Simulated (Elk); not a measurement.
**How the k mesh moves the magnetism of NaVS2**

Aim: see how far moments and order energies of NaVS2 move with the k mesh, and what each rung costs.

Calculated with Elk 11.2.3 (patched build); PBE; all-electron APW+lo, Dirac cores, scalar-relativistic bands.

### Step 1. The starting structure

It takes space group R3m (No. 160, trigonal). Conventional cell: a = 3.346 Å, b = 3.346 Å, c = 21.020 Å, α = 90.00°, β = 90.00°, γ = 120.00°. Nearest to Na lie 6 S at 2.80 to 3.07 Å. V has 6 S at 2.27 to 2.39 Å nearest. Nearest to S lie 3 V at 2.27 Å and 3 Na at 3.07 Å. Nearest to S lie 3 V at 2.39 Å and 3 Na at 2.80 Å. Farther neighbours and most contacts between anions are not listed.

Coordinates:

```cif
data_structure
_symmetry_space_group_name_H-M 'P 1'
_symmetry_Int_Tables_number 1
_cell_length_a 7.2681
_cell_length_b 7.2681
_cell_length_c 7.2681
_cell_angle_alpha 26.616
_cell_angle_beta 26.616
_cell_angle_gamma 26.616
_cell_volume 67.94
loop_
_atom_site_label
_atom_site_type_symbol
_atom_site_fract_x
_atom_site_fract_y
_atom_site_fract_z
_atom_site_occupancy
Na1 Na 0.83000 0.83000 0.83000 1
V2 V 0.00000 0.00000 0.00000 1
S3 S 0.61000 0.61000 0.61000 1
S4 S 0.40000 0.40000 0.40000 1
```

### Step 2. Rung 1 (mesh 2×2×2), start ferro +

The ladder starts at a coarse mesh; cost grows with the number of points.

The last three numbers of an atom's line are a seed field in its sphere. It points against the wanted moment and shrinks by the factor reducebf each loop.

The input, elk.in:

```
tasks
  0

xctype
  20

rgkmax
  7.0

nempty
  14

swidth
  0.002

reducebf
  0.6

epsengy
  1e-05

maxscl
  100

lmaxi
  2

spinpol
  .true.

sppath
  './'

avec
  3.16151180650 1.82529969261 13.24068104661
  -3.16151180650 1.82529969261 13.24068104661
  0.00000000000 -3.65059938504 13.24068104661

atoms
  3
  'Na.in'
  1
  0.8300000000 0.8300000000 0.8300000000   0.000000 0.000000 0.000000
  'V.in'
  1
  0.0000000000 0.0000000000 0.0000000000   0.000000 0.000000 -0.150000
  'S.in'
  2
  0.6100000000 0.6100000000 0.6100000000   0.000000 0.000000 0.000000
  0.4000000000 0.4000000000 0.4000000000   0.000000 0.000000 0.000000

ngridk
  2 2 2
```

Run with:

```bash
$ OMP_NUM_THREADS=2 elk
```

Numbers of over 12 decimals in the logs are rounded to 6 here.

The log of the run:

```text
Warning(gndstate): core states of species 3 leak from the muffin-tin :   0.2266012470E-03

--- INFO.OUT ---
┌─────────────────────────┐
│ Elk code version 11.2.3 │
└─────────────────────────┘

All units are atomic (Hartree, Bohr, etc.)

┌─────────────────────────────────────────────────┐
│ Ground-state run starting from atomic densities │
└─────────────────────────────────────────────────┘

Lattice vectors :
   3.161511807       1.825299693       13.24068105
  -3.161511807       1.825299693       13.24068105
   0.000000000      -3.650599385       13.24068105

Species : 1 (Na)
 parameters loaded from : Na.in
 name : sodium
 nuclear charge    :   -11.00000000
 electronic charge :    11.00000000
 atomic mass :    41907.78703
 muffin-tin radius :    2.200000000
 number of radial points in muffin-tin :    793
 inner part over the whole radius :   0.9883648912E-02
 number on inner part of muffin-tin    :    551
 approximate nuclear radius :   0.5574345702E-04
 number of mesh points to nuclear radius :    238
 atomic positions (lattice), magnetic fields (Cartesian) :
  1 :   0.00000000  0.00000000  0.00000000    0.00000000  0.00000000  0.00000000

Species : 2 (V)
 parameters loaded from : V.in
 name : vanadium
 nuclear charge    :   -23.00000000
 electronic charge :    23.00000000
 atomic mass :    92860.67382
 muffin-tin radius :    2.211529108
 number of radial points in muffin-tin :    993
 inner part over the whole radius :   0.9851176253E-02
 number on inner part of muffin-tin    :    697
 approximate nuclear radius :   0.6897515165E-04
 number of mesh points to nuclear radius :    328
 atomic positions (lattice), magnetic fields (Cartesian) :
  1 :   0.17000000  0.17000000  0.17000000    0.00000000  0.00000000 -0.15000000

Species : 3 (S)
 parameters loaded from : S.in
 name : sulphur
 nuclear charge    :   -16.00000000
 electronic charge :    16.00000000
 atomic mass :    58450.91931
 muffin-tin radius :    2.027235016
 number of radial points in muffin-tin :    793
 inner part over the whole radius :   0.9944792568E-02
 number on inner part of muffin-tin    :    553
 approximate nuclear radius :   0.6195814986E-04
 number of mesh points to nuclear radius :    252
 atomic positions (lattice), magnetic fields (Cartesian) :
  1 :   0.78000000  0.78000000  0.78000000    0.00000000  0.00000000  0.00000000
  2 :   0.57000000  0.57000000  0.57000000    0.00000000  0.00000000  0.00000000

Total number of atoms per unit cell :    4
Total muffin-tin volume :    159.7054311
 ratio of muffin-tin to unit cell volume :   0.3483606741

Spin treatment :
 spin-polarised
 global magnetic field (Cartesian) :    0.000000000       0.000000000       0.000000000
 collinear magnetisation in z-direction

Number of Bravais lattice symmetries :   12
Number of crystal symmetries         :    6
Crystal has no inversion symmetry
Complex Hermitian eigensolver will be used

k-point grid :      2     2     2
k-point offset :    0.000000000       0.000000000       0.000000000
k-point set is reduced with full crystal symmetry group
Total number of k-points :        4

Muffin-tin radius times maximum |G+k| :    7.000000000
 using average radius
Maximum |G+k| for APW functions       :    3.307347371
Maximum (1/2)|G+k|²                   :    5.469273317
Maximum |G| for potential and density :    12.00000000
Constant for pseudocharge density :    7
 order of it for each species :   14  14  14
 order of it for pair densities of each species (exact exchange by exxq0 0: 14) :   10  11   9
Radial integration step length :    1

G-vector grid sizes :     54    54    54
Number of G-vectors :    13329

Maximum angular momentum used for
 APW functions            :    8
 outer part of muffin-tin :    6
 inner part of muffin-tin :    2

Number of empty states         :     56
Total number of valence states :    148
Total number of core states    :     32

Third-order local-orbitals added for an l without core states : T
Total number of local-orbitals :     39

Exchange-correlation functional :     20     0     0
 Perdew-Burke-Ernzerhof, Phys. Rev. Lett. 77, 3865 (1996)
 gradient requirement :    1
 generalised gradient approximation (GGA)

Smearing type :    3
 Fermi-Dirac
Smearing width :   0.2000000000E-02
Effective electronic temperature (K) :    631.5500496

Mixing type :    3
 Broyden mixing, J. Phys. A: Math. Gen. 17, L317 (1984)

Kohn-Sham potential initialised from atomic data

┌──────────────────────────────┐
│ Self-consistent loop started │
└──────────────────────────────┘

┌─────────────────┐
│ Loop number : 1 │
└─────────────────┘

Energies :
 Fermi                       :     0.123346
 sum of occupied eigenvalues :     -1090.0252174581
 electron kinetic            :      1923.4838481423
 core electron kinetic       :      1764.2256568732
 Coulomb                     :     -3723.4006907811
 Coulomb potential           :     -2861.8953198228
 nuclear-nuclear             :     -279.30730550137
 electron-nuclear            :     -4034.1474571834
 Hartree                     :      590.05407190371
 Madelung                    :     -2292.4530308697
 xc potential                :     -151.56102445719
 xc effective B-field        :    -0.38237098008088E-01
 external B-field            :      0.000000
 exchange                    :     -108.62223846788
 correlation                 :     -2.701237
 electron entropic           :    -0.19399842466293E-02
 total energy                :     -1911.2422576955
 (external B-field energy excluded from total)

Density of states at Fermi energy :    166.3496243
 (states/Hartree/unit cell)

Estimated indirect band gap :   0.1079888821E-02
 from k-point 3 to k-point 3
Estimated direct band gap   :   0.1079888821E-02
 at k-point 3

Charges :
 core                        :    32.00000000
 valence                     :    34.00000000
 interstitial                :    6.282524367
 muffin-tins (core leakage)
  species : 1 (Na)
   atom 1                    :    10.00771230     ( -0.9715865579E-07)
  species : 2 (V)
   atom 1                    :    21.11221604     ( -0.2165857733E-06)
  species : 3 (S)
   atom 1                    :    14.30845413     (  0.2245836411E-03)
   atom 2                    :    14.28909316     (  0.2232349909E-03)
 total in muffin-tins        :    59.71747563
 total calculated charge     :    65.99870388
 total charge                :    66.00000000
 error                       :   0.1296120841E-02

Moments :
 interstitial                :   0.1942780808
 muffin-tins
  species : 1 (Na)
   atom 1                    :   0.2817608578E-02
  species : 2 (V)
   atom 1                    :    1.294205301
  species : 3 (S)
   atom 1                    :  -0.1423404776E-01
   atom 2                    :  -0.4311639672E-01
 total in muffin-tins        :    1.239672465
 total moment                :    1.433950546

[... earlier loops left out ...]

┌──────────────────┐
│ Loop number : 23 │
└──────────────────┘

Energies :
 Fermi                       :     0.224508
 sum of occupied eigenvalues :     -1083.0628566610
 electron kinetic            :      1924.1961414505
 core electron kinetic       :      1763.7053282942
 Coulomb                     :     -3723.1790615813
 Coulomb potential           :     -2863.2964110398
 nuclear-nuclear             :     -279.30730550137
 electron-nuclear            :     -4032.2721036376
 Hartree                     :      588.40034755760
 Madelung                    :     -2291.5308560614
 xc potential                :     -143.95383538958
 xc effective B-field        :    -0.87517255939841E-02
 external B-field            :      0.000000
 exchange                    :     -108.56550622396
 correlation                 :     -2.703711
 electron entropic           :    -0.79168102485619E-03
 total energy                :     -1910.2529286787
 (external B-field energy excluded from total)

Density of states at Fermi energy :    50.10632281
 (states/Hartree/unit cell)

Estimated indirect band gap :   0.6109696139E-02
 from k-point 2 to k-point 1
Estimated direct band gap   :   0.7948291463E-02
 at k-point 1

Charges :
 core                        :    32.00000000
 valence                     :    34.00000000
 interstitial                :    6.446134422
 muffin-tins (core leakage)
  species : 1 (Na)
   atom 1                    :    10.05215098     ( -0.9715865534E-07)
  species : 2 (V)
   atom 1                    :    21.22616623     ( -0.2166170194E-06)
  species : 3 (S)
   atom 1                    :    14.15718174     (  0.2266012470E-03)
   atom 2                    :    14.11836663     (  0.2256495213E-03)
 total in muffin-tins        :    59.55386558
 total calculated charge     :    65.99871983
 total charge                :    66.00000000
 error                       :   0.1280170228E-02

Moments :
 interstitial                :   0.8573526678E-01
 muffin-tins
  species : 1 (Na)
   atom 1                    :   0.1505407436E-02
  species : 2 (V)
   atom 1                    :   0.4913788900
  species : 3 (S)
   atom 1                    :   0.1130644919E-02
   atom 2                    :  -0.1987057298E-01
 total in muffin-tins        :   0.4741443693
 total moment                :   0.5598796361

┌──────────────────────────────┐
│ Self-consistent loop stopped │
└──────────────────────────────┘

Warning : core states of species 3 leak from the muffin-tin :   0.2266012470E-03

Wrote STATE.OUT
```

Wall time 37 s (2 threads of Arm Neoverse V2, shared host); peak memory 0.18 GiB.

Spin moment in the muffin-tin sphere by atom:

| atom | spin moment in the muffin-tin sphere (μB) |
| --- | --- |
| Na1 | 0.002 |
| V2 | 0.491 |
| S3 | 0.001 |
| S4 | -0.020 |

Read from the output:

```
magnetization : 0.5599 μB
final state   : ferromagnetic
```

After 23 cycles the largest moment stands at 0.491 μB.

### Step 3. Rung 2 (mesh 4×4×4), start ferro +

elk.in, as its differences from that of step 2:

```diff
@@ -52,2 +52,2 @@
 ngridk
-  2 2 2
+  4 4 4
```

Run with:

```bash
$ OMP_NUM_THREADS=2 elk
```

The log of the run:

```text
Warning(gndstate): core states of species 3 leak from the muffin-tin :   0.2254683819E-03

--- INFO.OUT ---
┌─────────────────────────┐
│ Elk code version 11.2.3 │
└─────────────────────────┘

All units are atomic (Hartree, Bohr, etc.)

┌─────────────────────────────────────────────────┐
│ Ground-state run starting from atomic densities │
└─────────────────────────────────────────────────┘

Lattice vectors :
   3.161511807       1.825299693       13.24068105
  -3.161511807       1.825299693       13.24068105
   0.000000000      -3.650599385       13.24068105

Species : 1 (Na)
 muffin-tin radius :    2.200000000
 atomic positions (lattice), magnetic fields (Cartesian) :
  1 :   0.00000000  0.00000000  0.00000000    0.00000000  0.00000000  0.00000000

Species : 2 (V)
 muffin-tin radius :    2.211529108
 atomic positions (lattice), magnetic fields (Cartesian) :
  1 :   0.17000000  0.17000000  0.17000000    0.00000000  0.00000000 -0.15000000

Species : 3 (S)
 muffin-tin radius :    2.027235016
 atomic positions (lattice), magnetic fields (Cartesian) :
  1 :   0.78000000  0.78000000  0.78000000    0.00000000  0.00000000  0.00000000
  2 :   0.57000000  0.57000000  0.57000000    0.00000000  0.00000000  0.00000000

Total number of atoms per unit cell :    4
Total muffin-tin volume :    159.7054311
 ratio of muffin-tin to unit cell volume :   0.3483606741

Spin treatment :
 spin-polarised
 global magnetic field (Cartesian) :    0.000000000       0.000000000       0.000000000
 collinear magnetisation in z-direction

Number of Bravais lattice symmetries :   12
Number of crystal symmetries         :    6
Crystal has no inversion symmetry
Complex Hermitian eigensolver will be used

k-point grid :      4     4     4
[...]
electron-nuclear            :     -4032.1022157195
 Hartree                     :      588.28679863679
 Madelung                    :     -2291.4403757463
 xc potential                :     -143.93053349862
 xc effective B-field        :    -0.15527401191765E-02
 external B-field            :      0.000000
 exchange                    :     -108.53887697386
 correlation                 :     -2.706132
 electron entropic           :    -0.70344817733608E-03
 total energy                :     -1910.2740569993
 (external B-field energy excluded from total)

Density of states at Fermi energy :    55.95244160
 (states/Hartree/unit cell)

Estimated indirect band gap :   0.8989765161E-03
 from k-point 7 to k-point 9
Estimated direct band gap   :   0.7514256226E-02
 at k-point 15

Charges :
 core                        :    32.00000000
 valence                     :    34.00000000
 interstitial                :    6.489731289
 muffin-tins (core leakage)
  species : 1 (Na)
   atom 1                    :    10.05385393     ( -0.9715865534E-07)
  species : 2 (V)
   atom 1                    :    21.25395238     ( -0.2166150068E-06)
  species : 3 (S)
   atom 1                    :    14.12870595     (  0.2254683819E-03)
   atom 2                    :    14.07375645     (  0.2239533277E-03)
 total in muffin-tins        :    59.51026871
 total calculated charge     :    65.99889291
 total charge                :    66.00000000
 error                       :   0.1107094186E-02

Moments :
 interstitial                :   0.3437853435E-01
 muffin-tins
  species : 1 (Na)
   atom 1                    :   0.9597667670E-03
  species : 2 (V)
   atom 1                    :   0.1803845326
  species : 3 (S)
   atom 1                    :  -0.9184368624E-03
   atom 2                    :  -0.2822024814E-02
 total in muffin-tins        :   0.1776038377
 total moment                :   0.2119823721

┌──────────────────────────────┐
│ Self-consistent loop stopped │
└──────────────────────────────┘

Warning : core states of species 3 leak from the muffin-tin :   0.2254683819E-03

Wrote STATE.OUT
```

Run time: 3.9 min. Hardware: 2 threads; peak memory 0.19 GiB; 7.6 min of CPU time.

Spin moment in the muffin-tin sphere by atom:

| atom | spin moment in the muffin-tin sphere (μB) |
| --- | --- |
| Na1 | 0.001 |
| V2 | 0.180 |
| S3 | -0.001 |
| S4 | -0.003 |

This step gave:

```
magnetization : 0.2120 μB
final state   : ferromagnetic
```

The largest moment moves by -0.31 μB from rung 1, at 6.9 times its CPU time.

(Continued in part 2 of 2.)

[Logs and program files are shortened in this print: banners, set-up blocks, solver, clock and traceback lines can be left out without a mark of their own.]

[Logs are printed without paths, hosts, clocks, repeated set-up lines and the standing remarks that a program may print on its own settings, such as how far it seeks lower states.]

[Hosts, paths, dates, database ids (printed as entryN), source tags and the programs' standing remarks are cut or masked in the printed files.]

[Where a cell is said to come from a database of computed structures, the database is the Materials Project.]
